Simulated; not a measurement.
# SnO2 (P4_2/mnm): La_Sn, q = 0, part 2 of 2

How does the lattice of SnO2 (P4_2/mnm) respond to La_Sn at charge 0, and which states lie at the filling edge? The model is a cell of 72 host atoms with 1 Sn taken out and 1 La put in.

Plane-wave PAW DFT, r2SCAN; relaxation and single points of a defect supercell.

So far: Starting point; Geometry, r2SCAN.

**3. Single point on the relaxed structure**

Level of this step: plane-wave PAW DFT, r2SCAN; single point of a neutral defect supercell on the structure relaxed with r2SCAN; PAW set soft_1.

The relaxed structure is kept and the sampling changed to a 2×2×2 shifted mesh. This run also reports how far each state near the gap is spread, and the spin density at the nuclei.

The sampling is now a 2×2×2 shifted mesh.

Contents of q0_M1.point/input.yaml:

```yaml
crystal:
  checkpoint: "../q0_M1.relax.run"
  host: checkpoint
basis:
  ecutwfc: 500
  xc_grid: 2
hamiltonian:
  xc: r2scan
  pseudopotentials: { kind: paw, paw: { folder: soft_1 } }
kpoints:
  mp_grid: { grid: [2, 2, 2], shift: [0.5, 0.5, 0.5] }
magnetization:
  spin_polarized: true
  initial_magnetization: 1
  spin_locking: { lock_magnetization: hard }
scf:
  occupations: { method: fermi_dirac, width: 0.01 }
  max_iter: 100
output:
  forces: true
  eigenvalues: true
  charged_corrections:
    epsilon: [4.6, 4.6, 4.91]
    static_epsilon: [13.48, 13.48, 10.42]
    defect_position: [0.5, 0.5, 0.666667]
  eigenstates: { localisation: true }
  populations: true
  efg: {}
checkpoint:
  read: "../q0_M1.relax.run"
  write: "../q0_M1.point.run"
  compress: false
  write_wavefunctions: false
  write_every: 100000
```

Started as:

```sh
dft run input.yaml --threads 4 --pin off --max-ram 15073MiB --backend cpu --events-out ev --progress --plain --runs-dir out
```

Numbers of over 12 decimals in the logs are rounded to 6 here.

Output:

```text
[...]
crystal.checkpoint: the structure is that of <dir>, a `relax` run, at its step 9: its result, under r2scan at a charge of 0 e; 72 atoms read, 0 with a starting moment; crystal.structure_sha256 for this input is
La: projections on atomic orbitals take those of the free atom [Kr 4d10] 4f0 5s2 5p6 5d1 6s2, of charge +0.00 (hamiltonian.pseudopotentials.projection_atoms); the dataset's partial waves leave at most 1.9e-5 of an orbital's norm unspanned inside its sphere
Sn, La: output.efg is read without spin–orbit coupling, which moves field gradients at and beside such atoms by some per cent and up to a factor of two; PAW files take it under magnetization.noncollinear and magnetization.spin_orbit
[...]
Crystal: 72 atoms, lattice volume = 869.415 Å³
Basis set: ecut = 500 eV, 22119 PW (Γ), exchange–correlation on 144×144×144 points (8 copies of the dense FFT grid, shifted against one another)
Bands: 383, of which v1, the nominal top of the filled ones, is band 311 counted from 1 (310 counted from 0)
Symmetry: 1 space group operations
[...]
k-points: 4 of 8 (time reversal used)
[...]
Stability of the state it starts from, as read at its close in the collinear treatment: not read, because the mixer in use, unlike msr1, does not test its closes by its own steps (another_mixer); its run was given moments
Starting moments: Σ|m| = 1 μB on 72 of 72 sites; this step starts from the density that it was given
[...]
SCF iter  10: F=-172457.525226 eV  HF=-172457.525226 eV  |F-HF|=6.64e-9  |Δ(HF+E_count)|=   2.38e-8  Δρ=9.44e-7 (↑7.94e-7 ↓9.44e-7)  dr2=1.57e-8  dr2_τ=2.48e-10  dr2_m=3.99e-10  M=1.000 μB ∫|m|=1.175 μB  ethr=9.78e-12  ⟨swp⟩=3.0  Hψ=6953  notcnv=0
SCF 1 converged in 10 iterations: F = -172457.525226 eV  dr2 = 1.57e-8
[...]
this state was not tested for a lower state beside it, because the mixer in use, unlike msr1, does not test its closes by its own steps (another_mixer; see scf.mixing.algorithm and scf.lower_state_search)
SCF converged after 10 iterations
Magnetization: 1.0000 μB (311.0000 up, 310.0000 down)
Absolute magnetization: 1.1753 μB (∫|ρ↑−ρ↓|, with the PAW one-centre terms)
[...]
Per-site moments (μB) at R_I (Å): [(-0.000633647, 0.845073), (-0.000389463, 0.842306), (0.025880, 0.846947), [... 69 left out ...]
Free energy (F): -172457.525226 eV
[...]
Internal energy: -172457.521222 eV  (E = F + TS)
E sigma→0 (E₀):  -172457.523224 eV
Entropy (-TS):   -0.004004 eV (-0.056 meV/atom)
Fermi energy:    8.933898 (↑ 10.474524, ↓ 8.933854) eV
[...]
--- Forces (eV/Å), atoms counted from 1 ---
  atom   1  Sn    -0.01007565    -0.00105389     0.00321335
  atom   2  Sn     0.00165962     0.00398925     0.01183461
  [... 15 atoms left out ...]
  atom  18  O     -0.01751440    -0.00006652     0.00650116
  [... 9 atoms left out ...]
  atom  28  O      0.00830926     0.01544974     0.02432867
  [... 5 atoms left out ...]
  atom  34  O     -0.01535690    -0.00944354    -0.02335525
  [... 10 atoms left out ...]
  atom  45  O      0.00847538     0.01311653     0.00305614
  [... 5 atoms left out ...]
  atom  51  O     -0.01046482    -0.00555871     0.00133072
  [... 2 atoms left out ...]
  atom  54  O      0.00352775    -0.00797762     0.00398446
  [... 1 atom left out ...]
  atom  56  Sn     0.00742142     0.00050075     0.01434486
  [... 5 atoms left out ...]
  atom  62  Sn    -0.00061117    -0.00660151    -0.01387018
  [... 5 atoms left out ...]
  atom  68  La    -0.00086595     0.00118431    -0.00319249
  [... 2 atoms left out ...]
  atom  71  O      0.00043763     0.01394437    -0.00663504
  [... 1 atom left out ...]
  max |Σ_I F_I| component: 3.70e-3 eV/Å
--- PAW observables at the nuclei: V_zz in 10²¹ V/m², potentials from the cell's mean, atoms counted from 1 ---
  [... 34 lines on atoms farther from the defect left out ...]
  atom  18  O  V_zz =    +8.297628   η = 0.5183   by run symmetry: allowed
            electrostatic potential = -627.780976 V   contact ρ = 2155.971830 e/Å³   contact ρ_s (e/Å³): all electrons +0.023464, valence +0.064142
  [... 18 lines on atoms farther from the defect left out ...]
  atom  28  O  V_zz =    +9.320218   η = 0.1651   by run symmetry: allowed
[...]
atom  34  O  V_zz =    +9.324372   η = 0.1661   by run symmetry: allowed
[...]
atom  45  O  V_zz =    +9.905311   η = 0.1178   by run symmetry: allowed
[...]
atom  51  O  V_zz =    +9.907458   η = 0.1165   by run symmetry: allowed
[...]
atom  54  O  V_zz =    -8.667972   η = 0.0764   by run symmetry: allowed
[...]
atom  56  Sn V_zz =    +6.825631   η = 0.1315   by run symmetry: allowed
[...]
atom  62  Sn V_zz =    +6.828089   η = 0.1301   by run symmetry: allowed
[...]
atom  68  La V_zz =   +18.098988   η = 0.1434   by run symmetry: allowed
[...]
atom  71  O  V_zz =    +8.296245   η = 0.5192   by run symmetry: allowed
[...]
--- Band table (eV; the first three rows and the last of 8) ---
[...]
[... further k-points left out ...]
--- Löwdin populations: 72 sites ---
  site symbol       q [e]    m [muB]
     0     Sn     12.1387    -0.0035
     1     Sn     12.1310    -0.0022
  [... 15 atoms left out ...]
    17      O      6.7620     0.0259
  [... 9 atoms left out ...]
    27      O      6.7865     0.0650
  [... 5 atoms left out ...]
    33      O      6.7866     0.0647
  [... 10 atoms left out ...]
    44      O      6.7612     0.0633
  [... 5 atoms left out ...]
    50      O      6.7611     0.0631
  [... 2 atoms left out ...]
    53      O      6.8510     0.0118
  [... 1 atom left out ...]
    55     Sn     12.1232    -0.0057
  [... 5 atoms left out ...]
    61     Sn     12.1232    -0.0057
  [... 5 atoms left out ...]
    67     La     10.1202    -0.0072
  [... 2 atoms left out ...]
    70      O      6.7620     0.0258
  [... 1 atom left out ...]
  spilling = 0.004965 (of n_electrons = 621.000000)
```

Elapsed: 7.4 min, on 4 threads of Arm Neoverse V1, shared host; peak memory 8.1 GiB; 29 min of CPU time.

The column dr2 measures how far the density is from self-consistency, as an energy; F and HF (Harris–Foulkes) agree once it is small.

Under r2SCAN at a 2×2×2 shifted mesh the largest force component on this structure is 0.02 eV/Å.

From eigenstates.tsv, first k-point; energies on the run's zero. The participation number counts the atoms that a state is spread over, of 72; bands count from 0.

| spin | band | energy (eV) | occupation | participation | largest share on | share |
| --- | --- | --- | --- | --- | --- | --- |
| down | 304 | 8.552 | 1.00 | 32.5 | O18 | 0.08 |
| down | 305 | 8.597 | 1.00 | 29.4 | O28 | 0.08 |
| down | 306 | 8.653 | 1.00 | 19.8 | O34 | 0.10 |
| down | 307 | 8.723 | 1.00 | 13.9 | O28 | 0.16 |
| down | 308 | 8.798 | 1.00 | 16.2 | O71 | 0.14 |
| down | 309 | 8.886 | 0.99 | 9.8 | O51 | 0.18 |
| down | 310 | 8.973 | 0.02 | 38.2 | O28 | 0.05 |
| down | 311 | 12.105 | 0.00 | 68.0 | Sn55 | 0.02 |
| down | 312 | 13.503 | 0.00 | 46.3 | Sn32 | 0.04 |
| down | 313 | 13.748 | 0.00 | 51.8 | Sn13 | 0.04 |
| down | 314 | 13.808 | 0.00 | 58.0 | Sn67 | 0.04 |
| up | 305 | 8.507 | 1.00 | 33.7 | O28 | 0.07 |
| up | 306 | 8.549 | 1.00 | 24.1 | O34 | 0.08 |
| up | 307 | 8.596 | 1.00 | 17.3 | O28 | 0.13 |
| up | 308 | 8.738 | 1.00 | 11.6 | O71 | 0.18 |
| up | 309 | 8.794 | 1.00 | 9.7 | O51 | 0.18 |
| up | 310 | 8.863 | 1.00 | 43.1 | O45 | 0.04 |
| up | 311 | 12.088 | 0.00 | 68.0 | Sn55 | 0.02 |
| up | 312 | 13.484 | 0.00 | 46.3 | Sn32 | 0.04 |
| up | 313 | 13.730 | 0.00 | 51.7 | Sn13 | 0.04 |
| up | 314 | 13.793 | 0.00 | 58.2 | Sn67 | 0.04 |
| up | 315 | 14.219 | 0.00 | 56.3 | Sn43 | 0.03 |

Valence electrons by atom (Löwdin), nearest atoms first, with the excess over far atoms of the same element, which can also hold differences between inequivalent host sites (the log counts sites from 0):

| atom | distance from the centre (Å) | electrons | excess |
| --- | --- | --- | --- |
| La68 | 0.24 | 10.120 | - |
| O34 | 2.23 | 6.787 | -0.072 |
| O28 | 2.23 | 6.786 | -0.072 |
| O71 | 2.25 | 6.762 | -0.097 |
| O18 | 2.25 | 6.762 | -0.097 |
| O51 | 2.42 | 6.761 | -0.098 |
| O45 | 2.42 | 6.761 | -0.098 |
| Sn56 | 3.25 | 12.123 | -0.012 |

The largest moments in the atoms' spheres: O28 0.06, O34 0.06, O45 0.05, O51 0.05, O47 0.03, O42 0.03 μB.

Contact couplings A = (2/3) μ0 ge μB gN μN ρs / (2S h), for each element's most abundant magnetic isotope:

| atom | isotope | distance from the centre (Å) | contact spin density (e/Å³) | A (MHz) |
| --- | --- | --- | --- | --- |
| Sn62 | 119Sn | 3.25 | -0.272 | 67.5 |
| Sn56 | 119Sn | 3.25 | -0.271 | 67.3 |
| Sn43 | 119Sn | 3.81 | -0.229 | 56.9 |
| Sn49 | 119Sn | 3.81 | -0.229 | 56.8 |
| Sn25 | 119Sn | 3.73 | -0.225 | 55.8 |
| Sn31 | 119Sn | 3.72 | -0.224 | 55.6 |
| Sn37 | 119Sn | 5.86 | -0.218 | 54.1 |
| Sn55 | 119Sn | 5.85 | -0.196 | 48.6 |
| Sn1 | 119Sn | 5.85 | -0.196 | 48.6 |
| Sn44 | 119Sn | 5.73 | -0.178 | 44.2 |

From the caveats of place-levels on the r2SCAN run of this state at a 2×2×2 shifted mesh, each cut to its opening words:

- charge 0 (1 μB): its displacements don't fall off away from the defect: farther atoms stand 0.021 Å off the host's places
- charge 0 (1 μB): flagged: stability check not made

**4. What came out**

```
charge                                                                 : 0
total moment                                                           : 1.00 μB, locked in the input
energy gained in the first finished relaxation of this state as set up : 4.80 eV, from the randomly displaced start
largest displacement from the ideal sites                              : 0.36 Å
neighbours of La68                                                     : O 2.27, O 2.27, O 2.28, O 2.28, O 2.39, O 2.39 Å
move of La68 off its site                                              : 0.24 Å
states at the filling edge                                             : filled in part
largest moment in an atom's sphere                                     : 0.06 μB on O28; 3 others come within a tenth of that
```

What this shows: At charge 0 the cell relaxes by 4.80 eV from its start (a figure that depends in part on that start) in its first finished relaxation; after the last one (r2SCAN) atoms stand up to 0.36 Å from the ideal sites. place-levels (r2SCAN) holds charge 0 at 1 μB, and puts (+1/0) at -0.02 eV (with band filling) and (0/−1) at 0.08 eV above the valence top, with a gap of 1.80 eV. The energy fell by 4.805 eV from the randomly displaced start; against the sites as typed, O45 ends farthest off, by 0.36 Å, once the mean shift is taken out. Under r2SCAN at a 2×2×2 shifted mesh, some levels at the filling edge are filled in part, under a smearing of 0.01 eV. Under r2SCAN the spin or a carrier reads as spread out; as far as it is, those hyperfine couplings shrink as the cell grows and aren't those of a centre alone. Limits: r2SCAN makes the gap too small and tends to spread out bound carriers; spin–orbit coupling, which can matter with heavy atoms, is left out.

[Logs are printed without paths, hosts, clocks, repeated set-up lines and the standing remarks that a program may print on its own settings, such as how far it seeks lower states.]

[Hosts, paths, dates, database ids (printed as entryN), source tags and the programs' standing remarks are cut or masked in the printed files.]

[A defect's name tells the site on which it was built; relaxed atoms can leave that site.]

[For some hosts the program warned that the k-mesh of the response run may be too coarse for force constants and the static dielectric constant; such warnings are not shown here.]
